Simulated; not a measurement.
# SrHfO3 (Pm-3m): band gap by G0W0 on HSE06, part 2 of 2

Wanted: the gap of SrHfO3 (Pm-3m) with a many-body correction, and the time that it takes.

HSE06, then G0W0 on it, plane waves, PAW. Known limits of the many-body steps: finite bands, screening cutoff and k mesh; no spin-orbit coupling in G0W0.

So far. Step 2 (HSE06 levels on the mesh and at listed points): Over mesh and listed points the gap is 5.368 eV, from k = (0.500, 0.500, 0.500) to k = Γ. The least direct gap found is 5.655 eV, at k = Γ.

In doubt: masses and optical values from hybrid runs of this build are listed as unsure (step 3), which bears on the screening that GW takes from such a start.

## Step 3: G0W0 on the 4×4×4 mesh

G0W0 replaces the xc potential by a self-energy built once from the orbitals of the start. Levels are corrected in the window of bands that the input names, at points of the mesh.

This step: G0W0 on HSE06, plane waves, PAW.

Contents of input.yaml:

```yaml
crystal:
  lattice:
    - [4.1138, 0.0, 0.0]
    - [0.0, 4.1138, 0.0]
    - [0.0, 0.0, 4.1138]
  atoms:
    - { symbol: Sr, position: [0.5, 0.5, 0.5] }
    - { symbol: Hf, position: [0.0, 0.0, 0.0] }
    - { symbol: O, position: [0.5, 0.0, 0.0] }
    - { symbol: O, position: [0.0, 0.5, 0.0] }
    - { symbol: O, position: [0.0, 0.0, 0.5] }
kpoints:
  mp_grid: { grid: [4, 4, 4] }
hamiltonian:
  xc: hse06
  pseudopotentials: { kind: paw, paw: { folder: "./paw" } }
scf:
  occupations: { method: fixed }
gw:
  n_empty_bands: 256
  ecut_chi: 138
  qp_bands: [v2, c2]
  qp_kpoints: band_edges
  screening: { model: contour_deformation }
```

Launch:

```bash
dft run input.yaml --threads 3 --pin off --max-ram 92160MiB --backend cuda --events-out ev --progress --plain --runs-dir out --devices 1 --max-vram 13GiB
```

Numbers of over 12 decimals in the logs are rounded to 6 here.

The program printed:

```text
GPUs: using 1 of 1 available (devices: 1).
[...]
GPU FFT provider: cuFFT
GPU libraries: cuBLAS 13.8.2, cuFFT 12.4.0, cuSOLVER 12.3.4
Crystal: 5 atoms, lattice volume = 69.619 Å³
Basis set: ecut = 420 eV, 1357 PW (Γ)
Bands: 33, of which v1, the nominal top of the filled ones, is band 27 counted from 1 (26 counted from 0)
Symmetry: 48 space group operations
[...]
k-points: 10 of 64
[...]
GPU buffer pool allocated for 27000 grid points (all kernels)
[...]
SCF iter   1: F=—  HF=-20978.535791 eV  |F-HF|=—  |Δ(HF+E_count)|=         —  Δρ=7.95e-2  dr2=3.59e0  ethr=1.00e-1  ⟨swp⟩=6.8  Hψ=1008  notcnv=0
[...]
SCF iter   6: F=-20977.786403 eV  HF=-20977.786368 eV  |F-HF|=3.49e-5  |Δ(HF+E_count)|=   8.93e-4  Δρ=4.84e-4  dr2=1.06e-4  ethr=1.93e-7  ⟨swp⟩=3.1  Hψ=1718  notcnv=0
SCF 1 stopped early in 6 iterations: F = -20977.786403 eV  dr2 = 1.06e-4
[...]
GPU FFT provider: cuFFT
GPU libraries: cuBLAS 13.8.2, cuFFT 12.4.0, cuSOLVER 12.3.4
[...]
GPU buffer pool allocated for 27000 grid points (all kernels)
[...]
Frozen-core exchange: fock
SCF iter   1: F=—  HF=-20980.349892 eV  |F-HF|=—  |Δ(HF+E_count)|=         —  Δρ=9.33e-3  dr2=6.95e-2  ethr=1.97e-6  ⟨swp⟩=7.1  Hψ=1711  notcnv=0
[...]
SCF iter   6: F=-20980.305886 eV  HF=-20980.305893 eV  |F-HF|=7.60e-6  |Δ(HF+E_count)|=   2.35e-4  Δρ=1.08e-4  dr2=8.08e-6  ethr=5.08e-8  ⟨swp⟩=4.1  Hψ=1154  notcnv=0
SCF 2 stopped early in 6 iterations: F = -20980.305886 eV  dr2 = 8.08e-6
[...]
hybrid outer 1: dexx = +2.468e-2 eV, tail = 9.54e-4 eV
GPU FFT provider: cuFFT
GPU libraries: cuBLAS 13.8.2, cuFFT 12.4.0, cuSOLVER 12.3.4
GPU buffer pool allocated for 27000 grid points (all kernels)
[...]
Frozen-core exchange: fock
SCF iter   1: F=—  HF=-20980.305281 eV  |F-HF|=—  |Δ(HF+E_count)|=         —  Δρ=1.02e-4  dr2=4.12e-6  ethr=8.84e-6  ⟨swp⟩=2.0  Hψ=730  notcnv=0
[...]
SCF iter   3: F=-20980.305288 eV  HF=-20980.305288 eV  |F-HF|=1.05e-8  |Δ(HF+E_count)|=   2.15e-7  Δρ=1.58e-5  dr2=8.50e-8  ethr=9.47e-11  ⟨swp⟩=2.8  Hψ=1663  notcnv=0
SCF 3 converged in 3 iterations: F = -20980.305288 eV  dr2 = 8.50e-8
[...]
NSCF: frozen V_eff on 10 k-points
Exchange-term sweep: 0 of 10 (spin, k) points
Exchange-term sweep: 1 of 10 (spin, k) points
Exchange-term sweep: 2 of 10 (spin, k) points
Exchange-term sweep: 3 of 10 (spin, k) points
Exchange-term sweep: 4 of 10 (spin, k) points
Exchange-term sweep: 5 of 10 (spin, k) points
Exchange-term sweep: 6 of 10 (spin, k) points
Exchange-term sweep: 7 of 10 (spin, k) points
Exchange-term sweep: 8 of 10 (spin, k) points
Exchange-term sweep: 9 of 10 (spin, k) points
Exchange-term sweep: 10 of 10 (spin, k) points
G₀W₀ screening: q 1/10
[... further progress lines ...]
[...]
Free energy (F): -20980.305288 eV
Frozen-core exchange: fock
[...]
Internal energy: -20980.305288 eV  (E = F + TS)
E sigma→0 (E₀):  -20980.305288 eV
Fermi energy:    9.379824 eV
[...]
--- Band table (eV; the first three rows and the last of 10) ---
  k-point 0: bands = [... 23 lower, 8.3225, 9.0926, 9.0926, 9.0926, 14.7474, 14.7474, 14.7474]
  k-point 1: bands = [... 23 lower, 7.8080, 7.9792, 8.9473, 8.9473, 15.0136, 16.0965, 16.0965]
  k-point 2: bands = [... 23 lower, 7.2015, 7.6758, 8.8674, 8.8674, 15.3602, 17.5757, 17.7325]
  k-point 9: bands = [... 23 lower, 5.6568, 9.3798, 9.3798, 9.3798, 17.2748, 17.2748, 17.2748]
  guard bands above this table: 3 of the run's 33 bands. The solve was not asked for them (output.publish_guard_bands: true or output.eigenvalues: true publishes all)
--- G₀W₀: contour deformation, 6 samples at zero and on the imaginary axis and 2 off it, 64 q-points, 256 empty bands' worth ---
  eigenvalues of the whole cell's RPA ε∞ on this k-mesh (on a slab, of 1 + 4πα/V) = 3.4467, 3.4467, 3.4467; static W/v taken at q = 0 is 0.290129
  bands read: the sum over 283 bands ends inside a degenerate multiplet in 1 slot, whose members it reads at an even weight; the widest, k=6: bands 283 to 284 (counted from 1) at 1/2 each
  gw.qp_kpoints: band_edges: 6 of 10 stored k-points solved, in 1 pass; an edge of the gap read off the rows below is read off those points alone
    valence top: of the k-points left out ik 2 came nearest to being solved in a further pass, in band 26 (counted from 1, as in the quasiparticle table): it holds the edge there only if its correction is more favourable than any solved in that band by at least 0.512 eV; those differ by 0.091 eV
    conduction bottom: of the k-points left out ik 2 came nearest to being solved in a further pass, in band 28 (counted from 1, as in the quasiparticle table): it holds the edge there only if its correction is more favourable than any solved in that band by at least 0.613 eV; those differ by 0.268 eV
    ik  band        ε_KS         Σx   Σc(E_QP)       V_xc       Z   E_QP_lin       E_QP  E_QP is
     0    26      9.0926   -27.7090     4.1320   -23.5105  0.7975     9.0261     9.0261  root
     0    27      9.0926   -27.7090     4.1320   -23.5105  0.7975     9.0261     9.0261  root
     0    28     14.7474    -9.3801    -4.1983   -14.1721  0.8535    15.3432    15.3411  root
     0    29     14.7474    -9.3801    -4.1983   -14.1721  0.8535    15.3432    15.3411  root
     1    26      8.9473   -27.6152     4.1384   -23.3968  0.7975     8.8672     8.8673  root
     1    27      8.9473   -27.6152     4.1384   -23.3968  0.7975     8.8672     8.8673  root
     1    28     15.0136    -9.6800    -4.2654   -14.5503  0.8514    15.6207    15.6185  root
     1    29     16.0965   -10.7469    -4.2304   -15.6825  0.8414    16.8050    16.8017  root
     5    26      8.3313   -28.0026     4.2503   -23.6298  0.7994     8.2087     8.2089  root
     5    27      9.3101   -25.5914     3.9622   -21.5557  0.7912     9.2365     9.2365  root
     5    28     17.6985   -12.6305    -4.4366   -17.9286  0.8220    18.5663    18.5601  root
     5    29     17.6985   -12.6305    -4.4366   -17.9286  0.8220    18.5663    18.5601  root
     7    26      8.6615   -24.9216     3.9548   -20.8147  0.7910     8.5091     8.5094  root
     7    27      8.9299   -25.2395     3.9751   -21.1442  0.7907     8.8097     8.8098  root
     7    28     17.0593   -10.5946    -4.3456   -15.6603  0.8380    17.7832    17.7794  root
     7    29     17.4964    -8.9955    -4.3322   -14.0347  0.8444    18.2069    18.2033  root
     8    26      8.7874   -25.0731     3.9639   -20.9721  0.7909     8.6501     8.6504  root
     8    27      9.3447   -25.6668     3.9679   -21.6313  0.7912     9.2771     9.2771  root
     8    28     17.5792    -7.7129    -4.2515   -12.6974  0.8537    18.3157    18.3121  root
     8    29     17.6908    -9.8701    -4.2864   -14.9337  0.8390    18.4724    18.4679  root
     9    26      9.3798   -25.7455     3.9744   -21.7096  0.7911     9.3183     9.3184  root
     9    27      9.3798   -25.7455     3.9744   -21.7096  0.7911     9.3183     9.3184  root
     9    28     17.2748    -7.3535    -4.2014   -12.2392  0.8572    17.9621    17.9590  root
     9    29     17.2748    -7.3535    -4.2014   -12.2392  0.8572    17.9621    17.9590  root
```

Wall time 36 s (1 × NVIDIA H100 80GB HBM3 (shared by 6 runs) with 3 threads of AMD EPYC 7R13 (Zen 3), shared host); peak memory 1.4 GiB.

This step gave:

```yaml
bands_summed: 283
rpa_eps_infinity_on_this_mesh_eigenvalues: 3.447, 3.447, 3.447
plane_waves_in_the_screening_matrix: 251
q_points_in_the_mesh: 64
g0w0_gap_over_the_corrected_points: 6.023 eV
k_of_the_valence_top: -0.5, -0.5, -0.5
k_of_the_conduction_bottom: 0, 0, 0
starting_gap_on_the_mesh: 5.368 eV
z_at_the_valence_top: 0.7911
z_at_the_conduction_bottom: 0.8535
least_direct_g0w0_gap_over_the_corrected_points: 6.315 eV
```

Over 6 of 10 irreducible mesh points the G0W0 gap is 6.023 eV, from k = (-0.500, -0.500, -0.500) to k = Γ. The HSE06 gap of this run on the mesh is 5.368 eV. The two states that bound the G0W0 gap lie that far apart at the start, so the correction of the gap is 6.023 − 5.368 = +0.655 eV.

Labels follow the order of the start: v1 is the top filled band, c1 the lowest empty one; levels that stay degenerate share a row, the window can cut a multiplet, doubted levels are not marked in this list, bands outside the window were not corrected, and the list may be a part of the corrected levels. The levels before and after the correction (eV, zero at the valence-band top of each column):

```csv
,conduction bottom,valence top
HSE06,5.37,0.00
G0W0,6.02,0.00
```

```csv
,level,occupation,energy (eV)
HSE06,Γ v2-v1,2,-0.287
HSE06,Γ c1-c2,0,5.368
HSE06,(-0.5 -0.5 -0.5) v2-v1,2,0.000
HSE06,(-0.5 -0.5 -0.5) c1-c2,0,7.895
G0W0,Γ v2-v1,2,-0.292
G0W0,Γ c1-c2,0,6.023
G0W0,(-0.5 -0.5 -0.5) v2-v1,2,0.000
G0W0,(-0.5 -0.5 -0.5) c1-c2,0,8.641
```

The parts of the quasiparticle energy for the two states that bound the G0W0 gap, in eV on the run's own scale (QP = start + Σx + Σc − Vxc, with Σc at the quasiparticle energy):

```csv
edge,k,band,start,Σx,Σc,Vxc,Z,QP
valence top,"(-0.500, -0.500, -0.500)",26,9.380,−25.745,3.974,−21.710,0.791,9.318
conduction bottom,Γ,28,14.747,−9.380,−4.198,−14.172,0.854,15.341
```

For a hybrid start, Vxc holds its share of exact exchange.

## Step 4: The runs together

Each gap is the least one over the points named; times are wall times on shared hosts, not benchmarks. A G0W0 time includes the run's own self-consistent start. Runs with listed points see these and the mesh alone, so an edge that moves elsewhere is missed. Symmetry makes (0.500, 0.500, 0.500) and (-0.500, -0.500, -0.500) one point.

```csv
level,mesh,"files, cutoff","bands summed, screening",points,gap (eV),valence top,conduction bottom,least direct gap (eV),time
HSE06,4×4×4,"soft_1 PAW, 420 eV",-,mesh and listed points,5.368,"(0.500, 0.500, 0.500)",Γ,5.655,28 s
G0W0@HSE06,4×4×4,"soft_1 PAW, 420 eV","283, 138 eV",6 of 10 irreducible mesh points,6.023,"(-0.500, -0.500, -0.500)",Γ,6.315,36 s
```

## Step 5: What came out

```
HSE06 gap over mesh and listed points               : 5.368 eV, from k = (0.500, 0.500, 0.500) to k = Γ
G0W0@HSE06 gap over 6 of 10 irreducible mesh points : 6.023 eV, from k = (-0.500, -0.500, -0.500) to k = Γ
GW settings                                         : 4×4×4 mesh, 256 empty bands, screening to 138 eV
known limits                                        : finite bands, screening cutoff and k mesh; no spin-orbit coupling in G0W0
```

**Reading.** Over 6 of 10 irreducible mesh points the G0W0 gap is 6.023 eV, from k = (-0.500, -0.500, -0.500) to k = Γ. The HSE06 gap of this run on the mesh is 5.368 eV. The two states that bound the G0W0 gap lie that far apart at the start, so the correction of the gap is 6.023 − 5.368 = +0.655 eV. The valence state moves by 9.318 − 9.380 = −0.062 eV and the conduction state by 15.341 − 14.747 = +0.594 eV, on the run's own scale; how far single levels stand from their limit in bands is not shown. Both edges that HSE06 shows over mesh and listed points lie at k points where levels were corrected. Levels at other points were not corrected, so a lower G0W0 gap elsewhere in the zone is not ruled out. No second run with other bands and screening cutoff is shown, so the distance to the basis limit is not known. On another start, G0W0@LDA runs of this series (4×4×4 mesh, soft_1 PAW; not shown as steps) give 5.390 eV with 117 bands and 69 eV, 5.419 eV with 283 bands and 138 eV and 5.518 eV with 578 bands and 230 eV. G0W0 on other starts in this series, not shown as steps and not all at these settings: 5.419 eV on LDA (4×4×4, soft_1 PAW, 283 bands, 138 eV) and 6.238 eV on PBE0 (4×4×4, soft_1 PAW, 283 bands, 138 eV). Two runs of this series at another level, not shown as steps, test spin-orbit coupling. LDA+SOC against LDA: 3.561 − 3.644 = −0.083 eV, with the same mesh, set of files (read in its fully relativistic form for the spin-orbit run) and cutoff, and both edges at the same k points. The spin-orbit run sees mesh and listed points alone, so its gap is an upper bound: the coupling can move an edge off these points, and the change over the zone, its sign included where it is small, is not known. What spin-orbit coupling does to the G0W0 levels was not computed, so no sum with the G0W0 gap is formed. The G0W0 runs are scalar-relativistic. This is the ideal cubic cell; tilts or off-centring, which many perovskites show locally, are not in it. No pair of G0W0 runs that differ in the mesh alone is shown (4×4×4 is a supercell whose nearest images lie 16 Å apart), so the error from the mesh is not known here. G0W0 is shown with one set of atomic data (soft_1 PAW), so the error from the files is not known here.

[Paths, hosts, dates, memory and timing lines, banners, echoed tables and standing remarks are left out of the program output.]

[Logs are printed without paths, hosts, clocks, repeated set-up lines and the standing remarks that a program may print on its own settings, such as how far it seeks lower states.]

[Runs of the session that timed out or met a known fault of the program may be left out.]

[Cells called generated may have been cut or substituted from an entry of the Crystallography Open Database or the Materials Project.]

[Hosts, paths, dates, database ids (printed as entryN), source tags and the programs' standing remarks are cut or masked in the printed files.]

[Where an RPA ε∞ is given, it is that of the G0W0 mesh and is not shown converged in it. Names of k-points follow the symmetry that the program found, which can be lower than the space group named. Band edges on a path are those of the sampled points; other points can move an edge, and change direct to indirect where valleys lie close.]

[Hybrid gaps are those of their k-mesh and are not shown converged in it.]
